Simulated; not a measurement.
**Quasiparticle gap of HgS (P3_221)**

Wanted: the gap of HgS (P3_221) with a many-body correction, and the time that it takes.

Main program and level: unnamed code; PBE, then G0W0 on it, plane waves, PAW.

Report form: the programs' logs are mostly left out.

In doubt: masses and optical values from hybrid runs of this build are listed as unsure (in some of the runs), which bears on the screening that GW takes from such a start.

## Step 1: The starting structure

It takes space group P3_221 (No. 154, trigonal). Conventional cell: a = 4.431 Å, b = 4.431 Å, c = 9.746 Å, α = 90.00°, β = 90.00°, γ = 120.00°. Nearest to Hg lie 2 S at 2.39 Å. Nearest to S lie 2 Hg at 2.39 Å. Farther neighbours and most contacts between anions are not listed.

The cell and positions are those that the Materials Project relaxed with its own functionals (PBE, PBE+U or r2SCAN), kept fixed. Spin-orbit coupling is left out unless a step names it. The default PAW set here is soft_2. Its files were made with PBE.

## Step 2: The PBE band structure

Levels along a band path and on the mesh show where this functional puts the band edges.

This step: DFT, PBE, plane waves, PAW.

The input, input.yaml:

```yaml
crystal:
  lattice:
    - [4.4307081365, 0.0, 0.0]
    - [-2.2153540683, 3.837105803, 0.0]
    - [0.0, 0.0, 9.745591]
  atoms:
    - { symbol: Hg, position: [0.24155, 0.0, 0.66666667] }
    - { symbol: Hg, position: [0.75845, 0.75845, 0.0] }
    - { symbol: Hg, position: [0.0, 0.24155, 0.33333333] }
    - { symbol: S, position: [0.543488, 0.0, 0.16666667] }
    - { symbol: S, position: [0.456512, 0.456512, 0.5] }
    - { symbol: S, position: [0.0, 0.543488, 0.83333333] }
kpoints:
  mp_grid: { grid: [6, 6, 2] }
  band_path:
    path:
      - [[0.0, 0.0, 0.0], [0.5, 0.0, 0.0], [0.33333333, 0.33333333, 0.0], [0.0, 0.0, 0.0], [0.0, 0.0, 0.5], [0.5, 0.0, 0.5], [0.33333333, 0.33333333, 0.5], [0.0, 0.0, 0.5]]
      - [[0.5, 0.0, 0.5], [0.5, 0.0, 0.0]]
      - [[0.33333333, 0.33333333, 0.5], [0.33333333, 0.33333333, 0.0]]
    npoints: 10
hamiltonian:
  xc: pbe
scf:
  occupations: { method: fermi_dirac, width: 0.02 }
  n_extra_bands: 6
output:
  eigenvalues: true
  write_density: true
  write_potential: true
  elf: true
  volumetric_format: npy
```

Started as:

```sh
> dft run input.yaml --threads 3 --pin off --max-ram 64512MiB --backend cuda --events-out ev --progress --plain --runs-dir out --devices 1 --max-vram 24GiB  # rebuilt from the run's record
```

It took 3.5 s on 1 × NVIDIA H100 80GB HBM3 (shared by 3 runs) with 3 threads of AMD EPYC 7R13 (Zen 3), shared host; peak memory 1 GiB; 4.3 s of CPU time.

Numbers from this step:

- filled bands: 39
- gap: 1.681 eV
- valence top at: k = (0.000, 0.000, 0.300)
- conduction bottom at: Γ
- least direct gap: 1.709 eV

Over mesh and path the gap is 1.681 eV, from k = (0.000, 0.000, 0.300) to k = Γ. The least direct gap found is 1.709 eV, at k = Γ. On the 6×6×2 mesh alone the same run gives 1.697 eV, so that mesh misses an edge of PBE: 1.697 − 1.681 = +0.016 eV.

The electronic bands at the labelled points (eV, zero at the top of the highest nominally filled band):

| point | band 36 | band 37 | band 38 | band 39 | band 40 | band 41 | band 42 | band 43 |
| --- | --- | --- | --- | --- | --- | --- | --- | --- |
| Γ | -1.22 | -0.12 | -0.03 | -0.03 | 1.68 | 3.44 | 3.44 | 4.67 |
| halfway | -1.28 | -0.77 | -0.39 | -0.16 | 2.45 | 3.26 | 3.79 | 4.02 |
| M | -1.57 | -0.75 | -0.53 | -0.40 | 2.26 | 3.13 | 3.29 | 3.55 |
| halfway | -1.58 | -0.76 | -0.65 | -0.58 | 2.49 | 3.05 | 3.47 | 4.18 |
| K | -2.12 | -0.79 | -0.58 | -0.58 | 2.84 | 2.98 | 2.98 | 5.22 |
| halfway | -1.35 | -0.74 | -0.74 | -0.19 | 2.70 | 3.19 | 3.68 | 4.49 |
| Γ | -1.22 | -0.12 | -0.03 | -0.03 | 1.68 | 3.44 | 3.44 | 4.67 |
| halfway | -1.18 | -0.08 | -0.06 | 0.00 | 1.91 | 3.07 | 3.34 | 4.51 |
| A | -1.15 | -0.08 | -0.02 | -0.02 | 2.46 | 2.46 | 3.22 | 4.53 |
| halfway | -1.25 | -0.62 | -0.43 | -0.20 | 2.63 | 2.91 | 3.73 | 4.12 |
| L | -1.47 | -1.37 | -0.46 | -0.45 | 2.35 | 3.05 | 3.33 | 4.01 |
| halfway | -1.69 | -1.35 | -0.78 | -0.44 | 2.68 | 3.05 | 3.75 | 4.05 |
| H | -1.73 | -1.30 | -1.30 | -0.51 | 3.06 | 3.42 | 3.42 | 4.89 |
| halfway | -1.31 | -0.66 | -0.54 | -0.33 | 2.70 | 2.95 | 3.71 | 4.58 |
| A | -1.15 | -0.08 | -0.02 | -0.02 | 2.46 | 2.46 | 3.22 | 4.53 |
| jump to L | -1.47 | -1.37 | -0.46 | -0.45 | 2.35 | 3.05 | 3.33 | 4.01 |
| halfway | -1.54 | -1.02 | -0.51 | -0.41 | 2.48 | 2.75 | 3.49 | 3.77 |
| M | -1.57 | -0.75 | -0.53 | -0.40 | 2.26 | 3.13 | 3.29 | 3.55 |
| jump to H | -1.73 | -1.30 | -1.30 | -0.51 | 3.06 | 3.42 | 3.42 | 4.89 |
| halfway | -1.89 | -1.01 | -1.00 | -0.46 | 2.96 | 3.08 | 3.27 | 5.07 |
| K | -2.12 | -0.79 | -0.58 | -0.58 | 2.84 | 2.98 | 2.98 | 5.22 |

Valence density in the ac plane at fractional y = 1.000, with atoms of Hg and S within 0.2 Å of it. It is the smooth field of the valence electrons, not physical close to the nuclei.

Ten steps, logarithmic in the rise over the least value, from '_' (0 e/Å³) to '@' (15 e/Å³), each cell a mean:
```
::..______________..::--==--
....________________..::::::
________________________....
____________________________
__..........________________
..::==++==--..______________
--++##%%%%**--..__________..
==##@@@@@@%%++::__________..
--**%%@@@@##==::__________..
::==**##**++::..____________
....::----::..______________
____......__________________
____________________________
..__________________........
::..______________....::----
::..______________..::--====
::..________......::::------
....____..::::------::::::::
________::--========--::....
______..::====::::==--::..__
______..::--==----==--::..__
..______..::--====----::::..
::..______..::::::::::------
::..____________....::--====
```
Columns run along a (4.4 Å), rows up along c (9.7 Å). Atoms in or near the plane, at fractional coordinates: Hg at (0.24, 0.67), S at (0.54, 0.17).

ELF in the ac plane at fractional y = 1.000, with atoms of Hg and S within 0.2 Å of it. It is the smooth field of the valence electrons, not physical close to the nuclei.

Values, 24 rows by 14 columns, each cell a mean:
```
0.34 0.27 0.17 0.07 0.03 0.02 0.04 0.07 0.13 0.21 0.29 0.37 0.40 0.39
0.26 0.20 0.13 0.09 0.06 0.03 0.02 0.03 0.07 0.16 0.24 0.31 0.33 0.31
0.14 0.11 0.11 0.12 0.11 0.07 0.04 0.02 0.03 0.06 0.11 0.17 0.19 0.18
0.07 0.10 0.14 0.16 0.16 0.12 0.07 0.03 0.02 0.03 0.04 0.05 0.06 0.06
0.11 0.17 0.21 0.23 0.22 0.20 0.14 0.07 0.03 0.02 0.02 0.02 0.03 0.05
0.24 0.30 0.35 0.37 0.36 0.31 0.25 0.17 0.07 0.03 0.02 0.02 0.05 0.13
0.34 0.43 0.50 0.54 0.52 0.47 0.37 0.27 0.14 0.04 0.01 0.03 0.11 0.24
0.40 0.48 0.56 0.71 0.62 0.51 0.43 0.32 0.19 0.05 0.01 0.03 0.15 0.29
0.38 0.47 0.54 0.63 0.58 0.50 0.41 0.30 0.17 0.05 0.01 0.03 0.13 0.27
0.29 0.37 0.44 0.47 0.45 0.40 0.31 0.22 0.10 0.03 0.02 0.02 0.08 0.19
0.17 0.23 0.27 0.29 0.28 0.25 0.19 0.12 0.05 0.02 0.02 0.02 0.04 0.08
0.08 0.13 0.17 0.19 0.19 0.16 0.10 0.05 0.02 0.02 0.03 0.03 0.04 0.05
0.09 0.10 0.12 0.14 0.13 0.10 0.05 0.03 0.02 0.04 0.06 0.09 0.11 0.11
0.20 0.15 0.11 0.10 0.08 0.05 0.03 0.02 0.05 0.11 0.18 0.24 0.26 0.25
0.30 0.24 0.15 0.08 0.04 0.02 0.02 0.04 0.10 0.19 0.28 0.34 0.37 0.36
0.35 0.29 0.18 0.06 0.03 0.04 0.09 0.14 0.18 0.22 0.27 0.36 0.41 0.41
0.34 0.27 0.14 0.05 0.10 0.27 0.43 0.48 0.44 0.34 0.26 0.29 0.35 0.37
0.27 0.18 0.07 0.12 0.40 0.69 0.77 0.78 0.77 0.68 0.48 0.29 0.26 0.28
0.14 0.08 0.06 0.34 0.72 0.86 0.80 0.62 0.63 0.76 0.72 0.47 0.27 0.19
0.06 0.04 0.10 0.53 0.83 0.89 0.62 0.12 0.10 0.50 0.71 0.56 0.30 0.13
0.08 0.05 0.08 0.46 0.80 0.89 0.71 0.33 0.32 0.64 0.73 0.54 0.29 0.15
0.20 0.12 0.06 0.21 0.59 0.81 0.83 0.79 0.79 0.79 0.65 0.37 0.25 0.23
0.31 0.23 0.10 0.07 0.22 0.50 0.65 0.68 0.65 0.51 0.33 0.26 0.30 0.33
0.36 0.29 0.17 0.05 0.05 0.11 0.22 0.27 0.27 0.24 0.25 0.34 0.40 0.40
```
Columns run along a (4.4 Å), rows up along c (9.7 Å). Atoms in or near the plane, at fractional coordinates: Hg at (0.24, 0.67), S at (0.54, 0.17).

## Step 3: The quasiparticle correction

G0W0 replaces the xc potential by a self-energy built once from the orbitals of the start. Levels are corrected in the window of bands that the input names, at points of the mesh.

This step: G0W0 on PBE, plane waves, PAW.

input.yaml, the sections that differ from step 2:

```yaml
kpoints:
  mp_grid: { grid: [6, 6, 2] }
scf:
  occupations: { method: fixed }
gw:
  n_empty_bands: 985
  ecut_chi: 190.0
  qp_bands: [v2, c2]
  qp_kpoints: band_edges
  screening: { model: contour_deformation }
# crystal, hamiltonian: as in step 2
# output: removed
```

The job ended after 2.2 min (1 × NVIDIA H100 80GB HBM3 (shared by 3 runs) with 3 threads; peak memory 4 GiB).

Numbers from this step:

```yaml
bands_summed: 1024
rpa_eps_infinity_on_this_mesh_eigenvalues: 5.532, 5.532, 7.712
plane_waves_in_the_screening_matrix: 969
q_points_in_the_mesh: 72
g0w0_gap_over_the_corrected_points: 2.667 eV
k_of_the_valence_top: 0, 0, -0.5
k_of_the_conduction_bottom: 0, 0, 0
starting_gap_on_the_mesh: 1.697 eV
z_at_the_valence_top: 0.7301
z_at_the_conduction_bottom: 0.7697
least_direct_g0w0_gap_over_the_corrected_points: 2.672 eV
```

Over all 14 irreducible mesh points the G0W0 gap is 2.667 eV, from k = (0.000, 0.000, -0.500) to k = Γ. The PBE gap of this run on the mesh is 1.697 eV. The two states that bound the G0W0 gap lie that far apart at the start, so the correction of the gap is 2.667 − 1.697 = +0.970 eV.

Labels follow the order of the start: v1 is the top filled band, c1 the lowest empty one; levels that stay degenerate share a row, the window can cut a multiplet, doubted levels are not marked in this list, bands outside the window were not corrected, and the list may be a part of the corrected levels. The levels before and after the correction (eV, zero at the valence-band top of each column):

```csv
,conduction bottom,valence top
Kohn-Sham,1.70,0.00
G0W0,2.67,0.00
```

```csv
,level,occupation,energy (eV)
Kohn-Sham,Γ v2-v1,2,-0.012
Kohn-Sham,Γ c1,0,1.697
Kohn-Sham,Γ c2,0,3.452
Kohn-Sham,(0 0 -0.5) v2-v1,2,0.000
Kohn-Sham,(0 0 -0.5) c1-c2,0,2.475
G0W0,Γ v2-v1,2,-0.004
G0W0,Γ c1,0,2.667
G0W0,Γ c2,0,4.431
G0W0,(0 0 -0.5) v2-v1,2,0.000
G0W0,(0 0 -0.5) c1-c2,0,3.523
```

The parts of the quasiparticle energy for the two states that bound the G0W0 gap, in eV on the run's own scale (QP = start + Σx + Σc − Vxc, with Σc at the quasiparticle energy):

```
             edge                       k  band  start       Σx      Σc      Vxc      Z     QP
      valence top  (0.000, 0.000, -0.500)    38  6.485  −20.021   2.350  −16.878  0.730  5.693
conduction bottom                       Γ    40  8.182  −14.542  −2.939  −17.658  0.770  8.360
```

## Step 4: Spin-orbit coupling in PBE

This run has two-component orbitals with spin-orbit coupling.

This step: DFT, PBE with spin-orbit coupling, plane waves, PAW.

input.yaml, the sections that differ from step 3:

```yaml
kpoints:
  mp_grid: { grid: [6, 6, 2] }
  band_path:
    path:
      - [0.0, 0.0, 0.0]
      - [0.5, 0.0, 0.0]
      - [0.33333333, 0.33333333, 0.0]
      - [0.0, 0.0, 0.5]
      - [0.5, 0.0, 0.5]
      - [0.33333333, 0.33333333, 0.5]
      - [0.0, 0.0, 0.3]
    npoints: 1
scf:
  occupations: { method: fixed }
  n_extra_bands: 12
magnetization:
  noncollinear: true
  spin_orbit: true
output:
  eigenvalues: true
  write_density: true
  write_potential: true
  elf: true
  volumetric_format: npy
# crystal, hamiltonian: as in step 3
# gw: removed
```

Wall time 4.1 s (1 × NVIDIA H100 80GB HBM3 (shared by 3 runs) with 3 threads); peak memory 1.2 GiB; 5.5 s of CPU time.

Numbers from this step:

- gap: 1.686 eV
- valence top at: k = (0.000, 0.000, 0.300)
- conduction bottom at: Γ
- least direct gap: 1.715 eV

Over mesh and listed points the gap is 1.686 eV, from k = (0.000, 0.000, 0.300) to k = Γ. The least direct gap found is 1.715 eV, at k = Γ. On the 6×6×2 mesh alone the same run gives 1.702 eV, so that mesh misses an edge of PBE+SOC: 1.702 − 1.686 = +0.016 eV. PBE+SOC against PBE: 1.686 − 1.681 = +0.005 eV, with the same mesh, set of files (read in its fully relativistic form for the spin-orbit run) and cutoff, and both edges at the same k points. The spin-orbit run sees mesh and listed points alone, so its gap is an upper bound: the coupling can move an edge off these points, the more so as this crystal has no centre of inversion, and the change over the zone, its sign included where it is small, is not known.

## Step 5: The runs together

Each gap is the least one over the points named; times are wall times on shared hosts, not benchmarks. A G0W0 time includes the run's own self-consistent start. Runs with listed points see these and the mesh alone, so an edge that moves elsewhere is missed. Rows marked * are further runs, not shown as steps, whose inputs differ from the G0W0 step on the same start in the columns given; solver thresholds can differ too.

```
    level   mesh       files, cutoff    bands summed, screening                          points  gap (eV)             valence top  conduction bottom  least direct gap (eV)     time
      PBE  6×6×2  soft_2 PAW, 420 eV                          -                   mesh and path     1.681   (0.000, 0.000, 0.300)                  Γ                  1.709    3.5 s
  PBE+SOC  6×6×2  soft_2 PAW, 420 eV                          -          mesh and listed points     1.686   (0.000, 0.000, 0.300)                  Γ                  1.715    4.1 s
G0W0@PBE*  6×6×2  soft_2 PAW, 420 eV                 200, 57 eV  all 14 irreducible mesh points     2.625  (0.000, 0.000, -0.500)                  Γ                  2.630     12 s
G0W0@PBE*  6×6×2  soft_2 PAW, 420 eV                496, 114 eV  all 14 irreducible mesh points     2.657  (0.000, 0.000, -0.500)                  Γ                  2.661     36 s
 G0W0@PBE  6×6×2  soft_2 PAW, 420 eV               1024, 190 eV  all 14 irreducible mesh points     2.667  (0.000, 0.000, -0.500)                  Γ                  2.672  2.2 min
G0W0@PBE*  6×6×2  soft_2 PAW, 420 eV  496, 114 eV, plasmon pole  all 14 irreducible mesh points     2.735  (0.000, 0.000, -0.500)                  Γ                  2.742     45 s
```

## Step 6: What came out

| Item | Value |
| --- | --- |
| PBE gap over mesh and path | 1.681 eV, from k = (0.000, 0.000, 0.300) to k = Γ |
| G0W0@PBE gap over all 14 irreducible mesh points | 2.667 eV, from k = (0.000, 0.000, -0.500) to k = Γ |
| PBE+SOC gap over mesh and listed points | 1.686 eV |
| estimated limit in bands and cutoff, on this mesh | 2.676 eV |
| GW settings | 6×6×2 mesh, 985 empty bands, screening to 190 eV |
| known limits | finite bands, screening cutoff and k mesh; no spin-orbit coupling in G0W0; d shells not analysed |

In words: Over all 14 irreducible mesh points the G0W0 gap is 2.667 eV, from k = (0.000, 0.000, -0.500) to k = Γ. The PBE gap of this run on the mesh is 1.697 eV. The two states that bound the G0W0 gap lie that far apart at the start, so the correction of the gap is 2.667 − 1.697 = +0.970 eV. The valence state moves by 5.693 − 6.485 = −0.792 eV and the conduction state by 8.360 − 8.182 = +0.178 eV, on the run's own scale; with 200 bands the edge states move by −0.293 and +0.635 eV, so the split between the edges depends on the bands and cutoff. Over mesh and path, PBE puts the valence top at k = (0.000, 0.000, 0.300), where no G0W0 correction was computed. The G0W0 gap over the whole zone is therefore not known from this run; at its settings it can only be equal to or under the 2.667 eV found, and no correction is carried over from another point. For the start itself the gap is 1.681 eV over mesh and path and 1.697 eV on the mesh of the G0W0 run. From 200 bands and 57 eV to 1024 bands and 190 eV the gap moves by 2.667 − 2.625 = +0.042 eV (rung by rung 2.625, 2.657, 2.667 eV); bands and screening cutoff rise together, so their parts are not told apart. A line in one over the bands through the two highest rungs gives 2.667 + (2.667 − 2.657) × 496 / (1024 − 496) = 2.676 eV, and through the pair below 2.657 + (2.657 − 2.625) × 200 / (496 − 200) = 2.679 eV. The two agree within 0.03 eV and the same two states bound the gap in each rung, so 2.676 eV is taken as an estimate of the limit on this mesh. With the plasmon pole model in place of the contour deformation model and all else as in the G0W0@PBE row with 496 bands, the gap differs by 2.735 − 2.657 = +0.078 eV. G0W0 on other starts in this series, not shown as steps and not all at these settings: 3.156 eV on HSE06 (6×6×2, soft_2 PAW, 496 bands, 114 eV) and 2.563 eV on LDA (6×6×2, soft_2 PAW, 496 bands, 114 eV). PBE+SOC against PBE: 1.686 − 1.681 = +0.005 eV, with the same mesh, set of files (read in its fully relativistic form for the spin-orbit run) and cutoff, and both edges at the same k points. The spin-orbit run sees mesh and listed points alone, so its gap is an upper bound: the coupling can move an edge off these points, the more so as this crystal has no centre of inversion, and the change over the zone, its sign included where it is small, is not known. What spin-orbit coupling does to the G0W0 levels was not computed, so no sum with the G0W0 gap is formed. The G0W0 runs are scalar-relativistic. One-shot GW is known to converge slowly in bands for compounds with shallow d shells. The cell holds Hg; the filling of the d shell and its place against the gap were not analysed here. No pair of G0W0 runs that differ in the mesh alone is shown (6×6×2 is a supercell whose nearest images lie 19 Å apart), so the error from the mesh is not known here. G0W0@PBE runs of this series with other atomic data on the same mesh, not shown as steps, give 2.650 eV (hard PAW, 690 eV, 496 bands, screening to 114 eV; the table's row with the same empty bands and screening cutoff has 2.657 eV); where bands and cutoffs differ too, the part of the files is not isolated.

[Paths, hosts, dates, memory and timing lines, banners, echoed tables and standing remarks are left out of the program output.]

[Logs are printed without paths, hosts, clocks, repeated set-up lines and the standing remarks that a program may print on its own settings, such as how far it seeks lower states.]

[Runs of the session that timed out or met a known fault of the program may be left out.]

[Cells called generated may have been cut or substituted from an entry of the Crystallography Open Database or the Materials Project.]

[Hosts, paths, dates, database ids (printed as entryN), source tags and the programs' standing remarks are cut or masked in the printed files.]

[Where an RPA ε∞ is given, it is that of the G0W0 mesh and is not shown converged in it. Names of k-points follow the symmetry that the program found, which can be lower than the space group named. Band edges on a path are those of the sampled points; other points can move an edge, and change direct to indirect where valleys lie close.]

[Hybrid gaps are those of their k-mesh and are not shown converged in it.]
